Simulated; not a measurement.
# TiO2 (Pbcn): H_O, q = −1

Wanted: the geometry of H_O at charge −1 in TiO2 (Pbcn), and the states that it brings. We take a cell of 96 host atoms with 1 O taken out and 1 H put in.

Method: plane-wave PAW DFT, r2SCAN and PBEsol; relaxation and single points of a defect supercell at fixed charge in a uniform background.

**1. Set-up**

The cell holds 96 atoms: 32 Ti, 63 O and 1 H. Cell: a = 9.092 Å, b = 11.028 Å, c = 9.789 Å, α = 90.0°, β = 90.0°, γ = 90.0°. It derives from TiO2 (space group Pbcn). Nearest the centre at fractional (0.386, 0.559, 0.540): H47 at 0.00 Å, Ti39 at 1.87 Å, Ti76 at 1.95 Å, Ti62 at 2.10 Å, O54 at 2.58 Å, O94 at 2.66 Å, O17 at 2.76 Å, O41 at 2.76 Å. The cell carries charge −1.

Known beforehand: the electronic dielectric constant, (8.12, 6.56, 7.66), and the static one, (96.87, 32.60, 88.33), computed on the host (DFPT, PBEsol, on the r2SCAN cell), and a cell off the functional's own equilibrium shifts the ionic part.

The cell's shortest repeat is 9.1 Å.

**2. Relaxing the atoms, r2SCAN**

Each atom starts 0.05 Å or so off its site in a random direction. Forces are taken at one point at (¼, ¼, ¼). The cell holds 1 electron more than the neutral one, with a uniform background that keeps it neutral on the whole.

Input file qm1.relax/input.yaml:

```yaml
crystal:
  lattice:
    - [9.09219236, 0.0, 0.0]
    - [0.0, 11.02767219, 0.0]
    - [0.0, 0.0, 9.78926936]
  atoms:
    - { symbol: Ti, position: [0.25, 0.33790918, 0.375] }
    - { symbol: Ti, position: [0.0, 0.41209082, 0.125] }
[... 3 atom lines left out ...]
    - { symbol: O, position: [0.11443544, 0.44091944, 0.45958336] }
    - { symbol: O, position: [0.38556456, 0.44091944, 0.29041664] }
[... 1 atom line left out ...]
    - { symbol: O, position: [0.36443544, 0.19091944, 0.29041664] }
[... 2 atom lines left out ...]
    - { symbol: O, position: [0.13556456, 0.19091944, 0.45958336] }
    - { symbol: Ti, position: [0.25, 0.33790918, 0.875] }
    - { symbol: Ti, position: [0.0, 0.41209082, 0.625] }
    - { symbol: Ti, position: [0.25, 0.16209082, 0.625] }
[... 1 atom line left out ...]
    - { symbol: O, position: [0.36443544, 0.30908056, 0.54041664] }
[... 1 atom line left out ...]
    - { symbol: O, position: [0.38556456, 0.44091944, 0.79041664] }
    - { symbol: O, position: [0.13556456, 0.30908056, 0.70958336] }
    - { symbol: O, position: [0.36443544, 0.19091944, 0.79041664] }
[... 3 atom lines left out ...]
    - { symbol: Ti, position: [0.25, 0.83790918, 0.375] }
[... 1 atom line left out ...]
    - { symbol: Ti, position: [0.25, 0.66209082, 0.125] }
    - { symbol: Ti, position: [0.0, 0.58790918, 0.375] }
[... 4 atom lines left out ...]
    - { symbol: O, position: [0.36443544, 0.69091944, 0.29041664] }
    - { symbol: O, position: [0.11443544, 0.55908056, 0.20958336] }
[... 1 atom line left out ...]
    - { symbol: O, position: [0.13556456, 0.69091944, 0.45958336] }
    - { symbol: Ti, position: [0.25, 0.83790918, 0.875] }
[... 1 atom line left out ...]
    - { symbol: Ti, position: [0.25, 0.66209082, 0.625] }
    - { symbol: Ti, position: [0.0, 0.58790918, 0.875] }
    - { symbol: O, position: [0.36443544, 0.80908056, 0.54041664] }
[... 2 atom lines left out ...]
    - { symbol: O, position: [0.13556456, 0.80908056, 0.70958336] }
    - { symbol: O, position: [0.36443544, 0.69091944, 0.79041664] }
    - { symbol: O, position: [0.11443544, 0.55908056, 0.70958336] }
    - { symbol: H, position: [0.38556456, 0.55908056, 0.54041664] }
[... 1 atom line left out ...]
    - { symbol: Ti, position: [0.75, 0.33790918, 0.375] }
    - { symbol: Ti, position: [0.5, 0.41209082, 0.125] }
[... 3 atom lines left out ...]
    - { symbol: O, position: [0.61443544, 0.44091944, 0.45958336] }
[... 1 atom line left out ...]
    - { symbol: O, position: [0.63556456, 0.30908056, 0.20958336] }
[... 3 atom lines left out ...]
    - { symbol: O, position: [0.63556456, 0.19091944, 0.45958336] }
[... 1 atom line left out ...]
    - { symbol: Ti, position: [0.5, 0.41209082, 0.625] }
[... 3 atom lines left out ...]
    - { symbol: O, position: [0.61443544, 0.44091944, 0.95958336] }
[... 1 atom line left out ...]
    - { symbol: O, position: [0.63556456, 0.30908056, 0.70958336] }
[... 4 atom lines left out ...]
    - { symbol: Ti, position: [0.75, 0.83790918, 0.375] }
[... 2 atom lines left out ...]
    - { symbol: Ti, position: [0.5, 0.58790918, 0.375] }
[... 1 atom line left out ...]
    - { symbol: O, position: [0.61443544, 0.94091944, 0.45958336] }
[... 3 atom lines left out ...]
    - { symbol: O, position: [0.61443544, 0.55908056, 0.20958336] }
[... 1 atom line left out ...]
    - { symbol: O, position: [0.63556456, 0.69091944, 0.45958336] }
[... 1 atom line left out ...]
    - { symbol: Ti, position: [0.5, 0.91209082, 0.625] }
    - { symbol: Ti, position: [0.75, 0.66209082, 0.625] }
    - { symbol: Ti, position: [0.5, 0.58790918, 0.875] }
[... 3 atom lines left out ...]
    - { symbol: O, position: [0.63556456, 0.80908056, 0.70958336] }
[... 1 atom line left out ...]
    - { symbol: O, position: [0.61443544, 0.55908056, 0.70958336] }
    - { symbol: O, position: [0.88556456, 0.55908056, 0.54041664] }
    - { symbol: O, position: [0.63556456, 0.69091944, 0.95958336] }
  host:
    repeats: [2, 2, 2]
    atoms:
      - { symbol: Ti, position: [0.5, 0.67581836, 0.75] }
      - { symbol: Ti, position: [0.0, 0.82418164, 0.25] }
      # ... 10 more atoms of the perfect host
total_charge: -1
basis:
  ecutwfc: 500
  xc_grid: 2
hamiltonian:
  xc: r2scan
  pseudopotentials: { kind: paw, paw: { folder: soft_1 } }
kpoints:
  mp_grid: { grid: [1, 1, 1], shift: [0.25, 0.25, 0.25] }
scf:
  occupations: { method: fixed }
  max_iter: 80
output:
  forces: true
  charged_corrections:
    epsilon: [8.12, 6.56, 7.66]
    static_epsilon: [96.87, 32.6, 88.33]
    defect_position: [0.385565, 0.559081, 0.540417]
relax:
  f_tol: 0.02
  max_steps: 80
  random_displacement: { amplitude: 0.05, seed: 6197 }
checkpoint:
  write: "../qm1.relax.run"
  compress: false
  write_wavefunctions: true
  write_every: 100000
```

Run with:

```
dft run input.yaml --threads 4 --pin off --max-ram 15073MiB --backend cpu --events-out ev --progress --plain --runs-dir out
```

Numbers of over 12 decimals in the logs are rounded to 6 here.

Log:

```text
[... repeated set-up lines and file paths are left out, and long positions are rounded to six places ...]
Engine: dft, aarch64-unknown-linux-gnu
Pseudopotentials: kind: paw
Pseudopotential: Ti, paw, valence charge 12, recommended cutoff 500 eV (meta_gga), soft_1/Ti.paw
Pseudopotential: O, paw, valence charge 6, recommended cutoff 500 eV (meta_gga), soft_1/O.paw
Pseudopotential: H, paw, valence charge 1, recommended cutoff 500 eV (meta_gga), soft_1/H.paw
Functional definition: r2SCAN
  parameter k0 = 0.174
  parameter k1 = 0.065
  parameter a1 = 4.9479
  exchange = r2scan_x(k0 = k0, k1 = k1, a1 = a1)
  correlation = r2scan_c
Crystal: 96 atoms, lattice volume = 981.528 Å³
Basis set: ecut = 500 eV, 24899 PW (Γ), exchange–correlation on 144×162×144 points (8 copies of the dense FFT grid, shifted against one another)
Bands: 478, of which v1, the nominal top of the filled ones, is band 382 counted from 1 (381 counted from 0)
Symmetry: 1 space group operations
k-points: 1
Non-local potential: Ti, projectors of the file, l = 0: 3, l = 1: 2, l = 2: 3, l = 3: 1
Non-local potential: O, projectors of the file, l = 0: 2, l = 1: 2, l = 2: 1
Non-local potential: H, projectors of the file, l = 0: 2, l = 1: 1
PAW form: soft (Blöchl's): semilocal exchange-correlation on the pseudo side does not see the compensation charge
PAW frozen core: Ti, regenerated for the run's functional (the file was generated under x = pbe(κ = 0.804, μ = 0.219515), c = pbe(β = 0.066725))
PAW frozen core: O, regenerated for the run's functional (the file was generated under x = pbe(κ = 0.804, μ = 0.219515), c = pbe(β = 0.066725))
PAW one-centre angular grid: Ti, 590 points (default); XC on 160 Gauss nodes
PAW one-centre angular grid: O, 302 points (default); XC on 160 Gauss nodes
PAW one-centre angular grid: H, 302 points (default); XC on 160 Gauss nodes
Initial density: superposition of atomic densities (chi_scale 0.1, normalization cell, long waves kept (reshape's long-wave potential 0.30 eV rms))
Initial wavefunctions: pseudopotential atomic-orbital guess
Functional: x = r2scan, c = r2scan; τ floored in thin density (d = 2e-4 eV/Å³)
SCF iter   1: F=—  HF=-116111.493839 eV  |F-HF|=—  |Δ(HF+E_count)|=         —  Δρ=8.11e-2  dr2=7.41e1  dr2_τ=1.06e1  ethr=3.10e-3  ⟨swp⟩=4.0  Hψ=1293  notcnv=0  defer=92
preconditioner: auto → Resta (q_TF=auto, 2.617 Å⁻¹)  ε∞=7.1  [insulator: Δε(μ)=0.169 eV  Ē_g=10.806 eV  n_scr=286 (ndim 8)  ℏωp=26.7 eV  f_vac=0.000  ε∞_Penn≈7.1]
SCF iter   2: F=—  HF=-116112.799887 eV  |F-HF|=—  |Δ(HF+E_count)|=    1.31e0  Δρ=4.75e-2  dr2=1.94e1  dr2_τ=2.96e0  ethr=3.10e-3  ⟨swp⟩=3.0  Hψ=881  notcnv=0  defer=88
SCF iter   3: F=—  HF=-116113.171621 eV  |F-HF|=—  |Δ(HF+E_count)|=   3.72e-1  Δρ=2.94e-2  dr2=1.09e1  dr2_τ=4.67e-1  ethr=2.54e-3  ⟨swp⟩=3.0  Hψ=1301  notcnv=0  defer=89
SCF iter   4: F=—  HF=-116114.387603 eV  |F-HF|=—  |Δ(HF+E_count)|=    1.22e0  Δρ=2.52e-2  dr2=9.24e0  dr2_τ=4.60e-1  ethr=1.43e-3  ⟨swp⟩=3.0  Hψ=1271  notcnv=0  defer=84
SCF iter   5: F=—  HF=-116113.788364 eV  |F-HF|=—  |Δ(HF+E_count)|=   5.99e-1  Δρ=1.72e-2  dr2=6.56e0  dr2_τ=1.59e-1  ethr=1.21e-3  ⟨swp⟩=3.0  Hψ=1286  notcnv=0  defer=84
SCF iter   6: F=—  HF=-116113.461903 eV  |F-HF|=—  |Δ(HF+E_count)|=   3.26e-1  Δρ=1.09e-2  dr2=2.04e0  dr2_τ=6.54e-2  ethr=8.59e-4  ⟨swp⟩=3.0  Hψ=942  notcnv=0  defer=81
SCF iter   7: F=—  HF=-116113.481093 eV  |F-HF|=—  |Δ(HF+E_count)|=   1.92e-2  Δρ=1.19e-2  dr2=2.69e0  dr2_τ=8.95e-2  ethr=2.67e-4  ⟨swp⟩=4.0  Hψ=789  notcnv=0  defer=93
SCF iter   8: F=—  HF=-116113.443575 eV  |F-HF|=—  |Δ(HF+E_count)|=   3.75e-2  Δρ=1.27e-2  dr2=3.20e0  dr2_τ=8.81e-2  ethr=2.67e-4  ⟨swp⟩=2.0  Hψ=528  notcnv=0  defer=81
SCF iter   9: F=—  HF=-116113.365134 eV  |F-HF|=—  |Δ(HF+E_count)|=   7.84e-2  Δρ=6.11e-3  dr2=6.21e-1  dr2_τ=1.91e-2  ethr=2.67e-4  ⟨swp⟩=3.0  Hψ=1294  notcnv=0  defer=79
SCF iter  10: F=—  HF=-116113.345039 eV  |F-HF|=—  |Δ(HF+E_count)|=   2.01e-2  Δρ=5.57e-3  dr2=5.66e-1  dr2_τ=1.41e-2  ethr=8.13e-5  ⟨swp⟩=3.0  Hψ=406  notcnv=0  defer=94
SCF iter  11: F=—  HF=-116113.331754 eV  |F-HF|=—  |Δ(HF+E_count)|=   1.33e-2  Δρ=3.96e-3  dr2=3.03e-1  dr2_τ=7.35e-3  ethr=7.41e-5  ⟨swp⟩=3.0  Hψ=404  notcnv=0  defer=94
SCF iter  12: F=—  HF=-116113.328034 eV  |F-HF|=—  |Δ(HF+E_count)|=   3.72e-3  Δρ=2.90e-3  dr2=1.65e-1  dr2_τ=4.52e-3  ethr=3.96e-5  ⟨swp⟩=3.0  Hψ=404  notcnv=0  defer=94
SCF iter  13: F=—  HF=-116113.324738 eV  |F-HF|=—  |Δ(HF+E_count)|=   3.30e-3  Δρ=1.92e-3  dr2=6.91e-2  dr2_τ=1.01e-3  ethr=2.16e-5  ⟨swp⟩=3.0  Hψ=404  notcnv=0  defer=94
SCF iter  14: F=—  HF=-116113.324978 eV  |F-HF|=—  |Δ(HF+E_count)|=   2.40e-4  Δρ=1.92e-3  dr2=7.49e-2  dr2_τ=2.27e-3  ethr=9.04e-6  ⟨swp⟩=3.0  Hψ=404  notcnv=0  defer=94
SCF iter  15: F=—  HF=-116113.323670 eV  |F-HF|=—  |Δ(HF+E_count)|=   1.31e-3  Δρ=5.05e-4  dr2=3.67e-3  dr2_τ=2.02e-4  ethr=9.04e-6  ⟨swp⟩=2.0  Hψ=512  notcnv=0  defer=94
SCF iter  16: F=—  HF=-116113.325392 eV  |F-HF|=—  |Δ(HF+E_count)|=   1.72e-3  Δρ=2.18e-4  dr2=5.81e-4  dr2_τ=4.20e-5  ethr=4.81e-7  ⟨swp⟩=2.0  Hψ=400  notcnv=0  defer=82
SCF iter  17: F=—  HF=-116113.325400 eV  |F-HF|=—  |Δ(HF+E_count)|=   8.02e-6  Δρ=1.31e-4  dr2=2.42e-4  dr2_τ=1.70e-5  ethr=7.60e-8  ⟨swp⟩=3.0  Hψ=755  notcnv=0  defer=82
SCF iter  18: F=—  HF=-116113.325403 eV  |F-HF|=—  |Δ(HF+E_count)|=   3.32e-6  Δρ=7.39e-5  dr2=5.98e-5  dr2_τ=4.45e-6  ethr=3.17e-8  ⟨swp⟩=2.0  Hψ=400  notcnv=0  defer=82
SCF iter  19: F=—  HF=-116113.325408 eV  |F-HF|=—  |Δ(HF+E_count)|=   4.66e-6  Δρ=6.40e-5  dr2=5.81e-5  dr2_τ=2.85e-6  ethr=7.82e-9  ⟨swp⟩=2.0  Hψ=590  notcnv=0  defer=82
SCF iter  20: F=—  HF=-116113.325409 eV  |F-HF|=—  |Δ(HF+E_count)|=   1.32e-6  Δρ=6.93e-5  dr2=9.60e-5  dr2_τ=2.57e-6  ethr=7.61e-9  ⟨swp⟩=2.0  Hψ=400  notcnv=0  defer=82
SCF iter  21: F=-116113.325405 eV  HF=-116113.325409 eV  |F-HF|=3.47e-6  |Δ(HF+E_count)|=   2.51e-7  Δρ=1.76e-5  dr2=5.33e-6  dr2_τ=3.52e-7  ethr=1.31e-9  ⟨swp⟩=2.0  Hψ=1261  notcnv=0
SCF 1 converged in 21 iterations: F = -116113.325405 eV  dr2 = 5.33e-6
  greatest PAW one-centre occupation: 1.000 electrons in one spin orbital (limit 2), on the Ti atom at site 60 (counted from 0), in its partial waves of l = 1
relax step   1: F+E_penalty+E_count = -116113.32540538 eV  Δ(F+E_penalty+E_count) = +0.000e0 eV  max|allowed force component| = 1.630e0 eV/Å  Δτ_max = 0.0000 Å  (21 SCF iters, dr2 threshold 1.00e-5 eV, accepted)
[... the SCF cycles and remarks between the steps are left out from here to the last step ...]
[...]
relax step   5: F+E_penalty+E_count = -116115.33024742 eV  Δ(F+E_penalty+E_count) = -2.680e-2 eV  max|allowed force component| = 7.726e-2 eV/Å  Δτ_max = 0.0233 Å  (7 SCF iters, dr2 threshold 1.96e-5 eV, accepted)
relax step   6: F+E_penalty+E_count = -116115.33185908 eV  Δ(F+E_penalty+E_count) = -1.612e-3 eV  max|allowed force component| = 7.364e-2 eV/Å  Δτ_max = 0.0228 Å  (11 SCF iters, dr2 threshold 4.84e-7 eV, accepted)
relax step   7: F+E_penalty+E_count = -116115.33761901 eV  Δ(F+E_penalty+E_count) = -5.760e-3 eV  max|allowed force component| = 3.580e-2 eV/Å  Δτ_max = 0.0318 Å  (9 SCF iters, dr2 threshold 4.40e-7 eV, accepted)
relax step   8: F+E_penalty+E_count = -116115.33798765 eV  Δ(F+E_penalty+E_count) = -3.686e-4 eV  max|allowed force component| = 3.583e-2 eV/Å  Δτ_max = 0.0328 Å  (10 SCF iters, accepted)
SCF iter   1: F=—  HF=-116115.336450 eV  |F-HF|=—  |Δ(HF+E_count)|=         —  Δρ=2.79e-4  dr2=6.56e-4  dr2_τ=2.04e-3  ethr=7.31e-7  ⟨swp⟩=4.0  Hψ=897  notcnv=0  defer=94
SCF iter   2: F=—  HF=-116115.336955 eV  |F-HF|=—  |Δ(HF+E_count)|=   5.05e-4  Δρ=1.78e-4  dr2=3.23e-4  dr2_τ=1.07e-5  ethr=8.59e-8  ⟨swp⟩=2.0  Hψ=882  notcnv=0  defer=74
SCF iter   3: F=—  HF=-116115.336952 eV  |F-HF|=—  |Δ(HF+E_count)|=   3.74e-6  Δρ=1.88e-4  dr2=6.66e-4  dr2_τ=2.14e-5  ethr=4.23e-8  ⟨swp⟩=3.0  Hψ=756  notcnv=0  defer=74
SCF iter   4: F=—  HF=-116115.336947 eV  |F-HF|=—  |Δ(HF+E_count)|=   4.32e-6  Δρ=6.22e-5  dr2=7.63e-5  dr2_τ=3.48e-6  ethr=4.23e-8  ⟨swp⟩=3.0  Hψ=756  notcnv=0  defer=74
SCF iter   5: F=—  HF=-116115.338656 eV  |F-HF|=—  |Δ(HF+E_count)|=   1.71e-3  Δρ=2.75e-5  dr2=1.25e-5  dr2_τ=6.00e-7  ethr=9.98e-9  ⟨swp⟩=2.0  Hψ=536  notcnv=0  defer=74
SCF iter   6: F=—  HF=-116115.338655 eV  |F-HF|=—  |Δ(HF+E_count)|=   3.97e-8  Δρ=1.70e-5  dr2=3.46e-6  dr2_τ=1.76e-7  ethr=1.63e-9  ⟨swp⟩=3.0  Hψ=596  notcnv=0  defer=74
SCF iter   7: F=—  HF=-116115.338656 eV  |F-HF|=—  |Δ(HF+E_count)|=   3.85e-7  Δρ=1.10e-5  dr2=1.68e-6  dr2_τ=9.22e-8  ethr=4.52e-10  ⟨swp⟩=3.0  Hψ=758  notcnv=0  defer=74
SCF iter   8: F=—  HF=-116115.338656 eV  |F-HF|=—  |Δ(HF+E_count)|=   7.79e-8  Δρ=4.93e-6  dr2=3.13e-7  dr2_τ=2.11e-8  ethr=2.20e-10  ⟨swp⟩=3.0  Hψ=758  notcnv=0  defer=74
SCF iter   9: F=-116115.338656 eV  HF=-116115.338656 eV  |F-HF|=1.22e-9  |Δ(HF+E_count)|=   8.21e-9  Δρ=2.16e-6  dr2=4.28e-8  dr2_τ=2.66e-9  ethr=1.31e-11  ⟨swp⟩=4.0  Hψ=1449  notcnv=0
SCF 9 converged in 9 iterations: F = -116115.338656 eV  dr2 = 4.28e-8
relax step   9: F+E_penalty+E_count = -116115.33865595 eV  Δ(F+E_penalty+E_count) = -6.683e-4 eV  max|allowed force component| = 1.489e-2 eV/Å  Δτ_max = 0.0151 Å  (9 SCF iters, accepted)
NSCF: frozen V_eff on 1 k-points
the band table was solved once a step of the walk had ended and its energy, with any forces and stress, was formed, with the checks that follow a solve (1765 applications of the Hamiltonian). They found nothing against the state; [...]
iter 1 solved again at ethr=5.64e-12 eV; its pass at ethr=3.10e-3 eV (dr2=4.31e-8 eV) is discarded
SCF iter   1: F=—  HF=-116115.338656 eV  |F-HF|=—  |Δ(HF+E_count)|=         —  Δρ=2.16e-6  dr2=4.29e-8  dr2_τ=2.66e-9  ethr=5.64e-12  ⟨swp⟩=3.0  Hψ=1698  notcnv=0
SCF iter   2: F=-116115.338656 eV  HF=-116115.338656 eV  |F-HF|=1.16e-9  |Δ(HF+E_count)|=   7.92e-9  Δρ=1.40e-6  dr2=2.24e-8  dr2_τ=9.99e-10  ethr=5.61e-12  ⟨swp⟩=4.0  Hψ=1056  notcnv=0
SCF 10 converged in 2 iterations: F = -116115.338656 eV  dr2 = 2.24e-8
NSCF: frozen V_eff on 1 k-points
the band table was solved once a step of the walk had ended and its energy, with any forces and stress, was formed, with the checks that follow a solve (1308 applications of the Hamiltonian). They found nothing against the state; [...]
SCF converged after 2 iterations
Free energy (F): -116115.338656 eV
Harris-Foulkes:  -116115.338656 eV  (|F-HF|=1.16e-9)
Internal energy: -116115.338656 eV  (E = F + TS)
E sigma→0 (E₀):  -116115.338656 eV
Fermi energy:    11.644068 eV
--- Per-component energies (eV) ---
  E_band       = -6850.443043
  E_kinetic    = 19670.975456
  E_local      = -49731.677481  (includes V_loc(G=0)·N_el)
  E_nonlocal   = 5052.621474
  E_hartree    = 18764.856077
  E_xc         = -8136.688206
  E_vxc        = -11690.421613  (∫ρ·V_xc dr)
  E_paw        = -43915.004664  (= ΣΔE_a)
  E_vpaw       = -8428.829565  (= ΣTr[D̂ρ^β])
  E_aug_tail   = 0.016292  (compensation charges beyond the density's cutoff)
  E_vtau       = 747.161096  (kinetic-family band-sum trace: ∫τ·v_τ [+ j·A + Jᵃ·Aᵃ] dr)
  E_ewald      = -57810.314709
  E_core_change = -10.122895  (= ΣΔE_core)
  E_smearing   = -0.000000  (= −TS)
  E_closure    = -0.000000  (closes the sum)
  E_deformation_potential = -19.075989  (in the stress; not in F)
  Σ components = -116115.338656   (vs F -116115.338656, Δ=0.00e0)
--- Forces (eV/Å), atoms counted from 1 ---
  atom   1  Ti    -0.00117847     0.00296852    -0.00226865
  atom   2  Ti    -0.00343632    -0.00738289    -0.00651472
  [... 4 atoms left out ...]
  atom   7  O      0.00217591     0.00021732     0.00248433
  [... 9 atoms left out ...]
  atom  17  O      0.00188430    -0.00132677     0.00119232
  [... 1 atom left out ...]
  atom  19  O     -0.00216156    -0.00003453     0.00042721
  [... 19 atoms left out ...]
  atom  39  Ti    -0.00461010     0.00394975    -0.01221422
  [... 1 atom left out ...]
  atom  41  O      0.00015121    -0.00030926     0.00338089
  [... 5 atoms left out ...]
  atom  47  H      0.00255377    -0.00037992     0.00578743
  [... 6 atoms left out ...]
  atom  54  O     -0.00124743    -0.00044896     0.00263157
  [... 7 atoms left out ...]
  atom  62  Ti    -0.00051220     0.00304610    -0.00541473
  [... 13 atoms left out ...]
  atom  76  Ti    -0.00115494     0.00283540    -0.01478671
  [... 17 atoms left out ...]
  atom  94  O      0.00044126    -0.00030041     0.00266542
  [... 2 atoms left out ...]
  max |Σ_I F_I| component: 5.71e-3 eV/Å
--- Charged-cell corrections in eV (Makov–Payne, q = -1.000 e, ε = [96.870, 32.600, 88.330]) ---
  F (periodic)     = -116115.338656  (uncorrected; the corrections below are reported, never added to it)
  E_corr1          = +0.025420  (monopole, q²α_M/2ε̄L, of the cell on which ε is isotropic)
  F Makov-Payne    = -116115.313236  (F + E_corr1; no measured alignment; for a localised charge, not one spread in a band: unchecked)
  no potential alignment in this run, which stands beside a crystal: run the host's input off dft write-host-input, and read the two finished runs by dft place-levels (neither reads a slab, a wire or a sheet, whose cell leaves a vacuum)
--- Band table (eV) ---
  k-point 0: bands = ["-50.0198", "-50.0154", "-50.0112", "-49.9998", [... 470 left out ...] "13.5634", "13.6476", "13.6652", "14.0548"]
--- Relaxed structure (9 steps of the walk, 9 accepted, 0 SCFs on fresh bases) ---
  F+E_penalty+E_count = -116115.33865595 eV   max|allowed force component| = 1.489e-2 eV/Å
  atoms:
    - { symbol: Ti, position: [0.251832, 0.337569, 0.376729] }
    - { symbol: Ti, position: [0.001334, 0.411977, 0.126963] }
    [... 4 atoms left out ...]
    - { symbol: O, position: [0.384589, 0.441763, 0.290434] }
    [... 9 atoms left out ...]
    - { symbol: O, position: [0.364559, 0.311859, 0.541924] }
    [... 1 atom left out ...]
    - { symbol: O, position: [0.383975, 0.442053, 0.788565] }
    [... 19 atoms left out ...]
    - { symbol: Ti, position: [0.236890, 0.675278, 0.632939] }
    [... 1 atom left out ...]
    - { symbol: O, position: [0.365630, 0.807005, 0.540153] }
    [... 5 atoms left out ...]
    - { symbol: H, position: [0.386199, 0.562306, 0.541703] }
    [... 6 atoms left out ...]
    - { symbol: O, position: [0.612228, 0.442281, 0.459300] }
    [... 7 atoms left out ...]
    - { symbol: Ti, position: [0.504089, 0.411125, 0.629382] }
    [... 13 atoms left out ...]
    - { symbol: Ti, position: [0.507210, 0.583301, 0.368693] }
    [... 17 atoms left out ...]
    - { symbol: O, position: [0.610345, 0.559017, 0.705854] }
    [... 2 atoms left out ...]
```

Elapsed: 8.3 min, on 4 threads of Arm Neoverse V2, shared host; peak memory 3.7 GiB; 32 min of CPU time.

The steps of the relaxation:

```tsv
step	energy less that of the first step (eV)	largest force component (eV/Å)
1	0.0000	1.6302
2	-1.4343	0.9061
3	-1.8622	0.5249
4	-1.9780	0.2712
5	-2.0048	0.0773
6	-2.0065	0.0736
7	-2.0122	0.0358
8	-2.0126	0.0358
9	-2.0133	0.0149
```

The atoms that moved most (Å, from the sites as typed, ahead of the random displacement, the mean shift of all atoms taken out):

```tsv
atom	dx	dy	dz	length
Ti39	-0.125	0.146	0.073	0.205
Ti76	0.060	-0.051	-0.066	0.103
Ti38	-0.022	0.062	-0.027	0.072
Ti75	0.035	0.040	-0.031	0.062
O94	-0.043	0.000	-0.041	0.059
Ti37	0.027	0.001	0.053	0.059
Ti62	0.032	-0.010	0.038	0.051
Ti25	0.021	-0.030	-0.020	0.042
```

The largest force component ends at 0.0149 eV/Å, within the tolerance of 0.02 eV/Å. The energy fell by 2.01 eV, counted from the randomly displaced start.

Neighbours of H47 at the end:

```tsv
atom	distance (Å)
Ti76	2.033
Ti39	2.048
Ti62	2.160
O54	2.574
O94	2.596
O41	2.705
O19	2.757
O17	2.769
O84	2.776
O36	2.778
O7	2.796
O33	2.822
O45	2.827
```

[end of part 1 of 2]

[Logs are printed without paths, hosts, clocks, repeated set-up lines and the standing remarks that a program may print on its own settings, such as how far it seeks lower states.]

[Hosts, paths, dates, database ids (printed as entryN), source tags and the programs' standing remarks are cut or masked in the printed files.]

[A defect's name tells the site on which it was built; relaxed atoms can leave that site.]

[For some hosts the program warned that the k-mesh of the response run may be too coarse for force constants and the static dielectric constant; such warnings are not shown here.]
